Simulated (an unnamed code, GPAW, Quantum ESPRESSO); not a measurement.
# Bands by layer and vacuum level of monolayer GaS, part 3 of 9

How far below the vacuum do the levels of monolayer GaS lie, and where along the normal do they sit?

unnamed code, Quantum ESPRESSO 7.5 and GPAW 26.7.0; DFT, LDA, plane-wave PAW, default files, scalar-relativistic (the session's first sound run).

So far, gap on the k-mesh (eV): step 2 (the crystal that the slab is cut from) 1.44.

## 4. Bands by layer (continued)

Shapes are the site's partial DOS without matrix elements, which overweights lines from ligand s bands. Intensity against emission energy less the core level's binding energy, zero at the valence-band maximum; read off at these points; 7 of 10 lines; values in % of the unpolarised maximum:

```csv
emission energy less the core level's binding energy (eV),S K-beta,"S K-beta, E along x","S K-beta, E along y","S K-beta, E along z","S L2,3",Ga K-beta valence,"Ga K-beta valence, E along x"
-16.50,0.386,0.386,0.386,0.387,1.58,5.56,6.01
-16.00,0.514,0.503,0.503,0.536,2.70,7.28,7.93
-15.50,0.800,0.758,0.758,0.883,6.64,9.80,10.7
-15.00,1.38,1.31,1.31,1.52,18.1,13.1,14.4
-14.50,1.93,1.94,1.94,1.91,24.8,16.7,18.2
-14.00,1.80,1.88,1.88,1.63,20.1,20.7,22.4
-13.50,1.46,1.54,1.54,1.31,29.1,26.2,28.5
-13.00,1.45,1.55,1.55,1.24,50.8,33.0,36.6
-12.50,1.53,1.69,1.69,1.23,77.5,38.6,44.3
-12.00,1.47,1.61,1.61,1.17,99.5,39.4,46.8
-11.50,1.23,1.34,1.34,1.01,70.7,34.2,41.2
-11.00,1.07,1.17,1.17,0.862,23.8,25.9,30.9
-10.50,1.07,1.20,1.20,0.833,7.34,19.0,21.9
-10.00,1.21,1.37,1.37,0.893,3.57,14.8,16.1
-9.50,1.47,1.70,1.70,1.01,2.24,12.8,13.0
-9.00,1.90,2.26,2.26,1.19,1.61,12.3,11.6
-8.50,2.71,3.34,3.34,1.46,1.29,13.3,11.4
-8.00,4.61,5.95,5.95,1.93,1.27,15.8,12.5
-7.50,9.23,12.4,12.4,2.89,2.22,20.5,14.9
-7.00,16.3,21.9,21.9,5.05,5.63,27.6,18.3
-6.50,22.5,29.4,29.4,8.83,11.4,35.6,22.2
-6.00,24.3,31.1,31.1,10.7,12.7,40.8,26.1
-5.50,20.4,26.2,26.2,8.99,6.67,42.6,30.8
-5.00,18.8,23.4,23.4,9.44,4.18,46.1,38.8
-4.50,24.4,29.0,29.0,15.2,3.96,56.1,52.2
-4.00,39.5,43.4,43.4,31.6,5.05,72.3,69.7
-3.50,59.6,59.9,59.9,59.1,6.71,88.8,85.8
-3.00,78.6,72.7,72.7,90.4,6.30,98.6,95.8
-2.50,97.9,83.6,83.6,126,6.84,98.8,96.4
-2.35,99.9,84.6,84.6,131,6.88,97.1,94.3
-2.00,91.2,79.7,79.7,114,5.25,90.2,85.0
-1.50,65.0,61.1,61.1,72.7,2.00,77.9,65.2
-1.00,47.4,38.2,38.2,65.7,1.34,65.7,45.5
-0.50,36.8,20.4,20.4,69.6,1.04,53.1,30.6
0.00,26.4,10.9,10.9,57.5,0.502,39.7,20.8
0.50,13.3,5.82,5.82,28.2,0.200,27.6,14.7
1.00,6.02,3.44,3.44,11.2,0.136,18.9,10.8
```

Window up to 5.8 eV. Shell moments, by row:

```csv
element,shell,occupied states an atom,centre of occupied part (eV),rms width of occupied part (eV),centre up to the window's top (eV),rms width up to the window's top (eV)
S,3s,1.626,-11.38,3.035,-9.474,5.785
S,3p,4.433,-3.005,2.153,-1.827,3.256
Ga,4s,1.122,-6.619,3.421,-3.02,5.601
Ga,4p,1.755,-5.182,4.291,-0.4024,5.656
Ga,3d,9.986,-14.28,0.8394,-14.26,0.9877
```

Shapes are the site's partial DOS without matrix elements, which overweights lines from ligand s bands. Emission peaks, by row:

```
                        line  energy (eV)  height (%)
                    S K-beta        -6.12       24.61
                    S K-beta        -2.32         100
         S K-beta, E along x        -6.12       31.55
         S K-beta, E along x        -2.32       84.65
         S K-beta, E along y        -6.12       31.55
         S K-beta, E along y        -2.32       84.65
         S K-beta, E along z        -6.07       10.77
         S K-beta, E along z        -2.32       130.7
         S K-beta, E along z      -0.5204       69.67
                      S L2,3       -14.57       25.08
                      S L2,3       -11.97         100
                      S L2,3        -6.17       13.61
                      S L2,3        -3.37       6.805
                      S L2,3        -2.42       6.923
           Ga K-beta valence       -12.17       39.88
           Ga K-beta valence        -2.72         100
Ga K-beta valence, E along x       -12.07       46.99
Ga K-beta valence, E along x        -2.72       97.56
Ga K-beta valence, E along y       -12.07       46.99
Ga K-beta valence, E along y        -2.72       97.56
Ga K-beta valence, E along z       -12.57       27.21
Ga K-beta valence, E along z        -5.97       70.38
Ga K-beta valence, E along z        -2.82         105
Ga K-beta valence, E along z        -1.02       106.3
                    Ga L3-N1       -12.72       24.43
                    Ga L3-N1        -6.42         100
                    Ga L3-N1      -0.7204       18.39
```

Recipe: projected DOS times atomic cross section and asymmetry factor (unpolarised light, 45° from the beam), occupied states only, Fermi edge at 300 K, a Lorentzian width of 0.05 eV growing by 0.03 eV per eV of binding energy, and a resolution of 0.35 eV. Each atom is damped by exp[−depth/(λ cos θ)], θ = 75° from the normal, λ from the universal curve. Curves are cut 10 eV under the photon energy, above any shell that the free atom's threshold puts out of reach, or at the lower edge of the window: 10.8 eV at 21.2 eV, 16.6 eV at 40.8 eV, 16.6 eV at 1486.7 eV, 16.6 eV at 2984.3 eV and 16.6 eV at 8047.8 eV. Matrix elements of the solid and inelastic losses aren't modelled, nor non-dipole terms, which matter above 3 keV.

How the area divides among the shells (%):

```
shell  21.2 eV  40.8 eV  1486.7 eV  2984.3 eV  8047.8 eV
 S 3s      0.0      9.5        8.0       15.5       31.1
 S 3p     92.4     22.1        6.5        7.1        6.1
Ga 4s      0.1      0.9        3.1        7.8       23.4
Ga 4p      7.4      0.9        1.9        3.3        5.1
Ga 3d      0.0     66.6       80.6       66.3       34.5
```

Regions along c: top from 10.9 to 16.0 Å, middle from 8.7 to 10.9 Å. The top region's edge passes close to a layer, so the weights are only a guide.

States with weight above 0.08 nearest the zero at K of the zone, within the window kept, -6.9 to 6.3 eV (levels that the program groups as degenerate share a row):

```csv
E (eV),"weight, total","weight, top","weight, middle"
-6.06,1.00,0.45,0.09
-4.32,2.00,0.86,0.27
-2.04,2.00,0.82,0.35
-1.57,1.00,0.22,0.55
3.42,2.00,0.48,1.02
3.92,1.00,0.35,0.28
```

States with weight above 0.08 nearest the zero at Γ of the zone, within the window kept, -6.9 to 6.3 eV (levels that the program groups as degenerate share a row):

| E (eV) | weight, total | weight, top | weight, middle |
| --- | --- | --- | --- |
| -3.33 | 1.00 | 0.41 | 0.17 |
| -1.15 | 2.00 | 0.94 | 0.11 |
| -1.06 | 2.00 | 0.95 | 0.08 |
| -0.12 | 1.00 | 0.37 | 0.25 |
| 2.11 | 1.00 | 0.43 | 0.13 |
| 3.24 | 1.00 | 0.44 | 0.11 |
| 4.94 | 2.00 | 0.64 | 0.70 |
| 5.78 | 1.00 | 0.40 | 0.04 |
| 5.79 | 1.00 | 0.31 | 0.02 |
| 6.15 | 2.00 | 0.82 | 0.34 |

States with weight above 0.08 nearest the zero at M of the zone, within the window kept, -6.9 to 6.3 eV (levels that the program groups as degenerate share a row):

| E (eV) | weight, total | weight, top | weight, middle |
| --- | --- | --- | --- |
| -6.39 | 1.00 | 0.44 | 0.10 |
| -2.84 | 1.00 | 0.32 | 0.36 |
| -2.67 | 1.00 | 0.36 | 0.26 |
| -2.50 | 1.00 | 0.45 | 0.10 |
| -2.24 | 1.00 | 0.47 | 0.06 |
| -1.03 | 1.00 | 0.34 | 0.31 |
| 2.40 | 1.00 | 0.39 | 0.21 |
| 2.83 | 1.00 | 0.30 | 0.40 |
| 3.10 | 1.00 | 0.40 | 0.18 |
| 5.73 | 1.00 | 0.23 | 0.54 |

The largest force component on a free atom is 0.084 eV/Å. The relaxation held a dispersion term that this run leaves out, so the two needn't agree; the term doesn't enter the levels.

Cost of the run (unnamed code, SCF, states at listed k-points, fields at the nuclei and DOS, LDA, GaS, 4 atoms, k-mesh 12×12×1, cutoff 420 eV): 5.8 s of wall time on 4 threads of Arm Neoverse V1, shared host.

(Part 3 of 9 ends here.)

[Logs are printed without paths, hosts, clocks, repeated set-up lines and the standing remarks that a program may print on its own settings, such as how far it seeks lower states.]

[Hosts, paths, dates, database ids (printed as entryN), source tags and the programs' standing remarks are cut or masked in the printed files.]

[Maps of the electrostatic potential energy from the unnamed code leave out the sawtooth potential of an applied field or a dipole correction, so their vacuum need not be flat; work functions include it.]
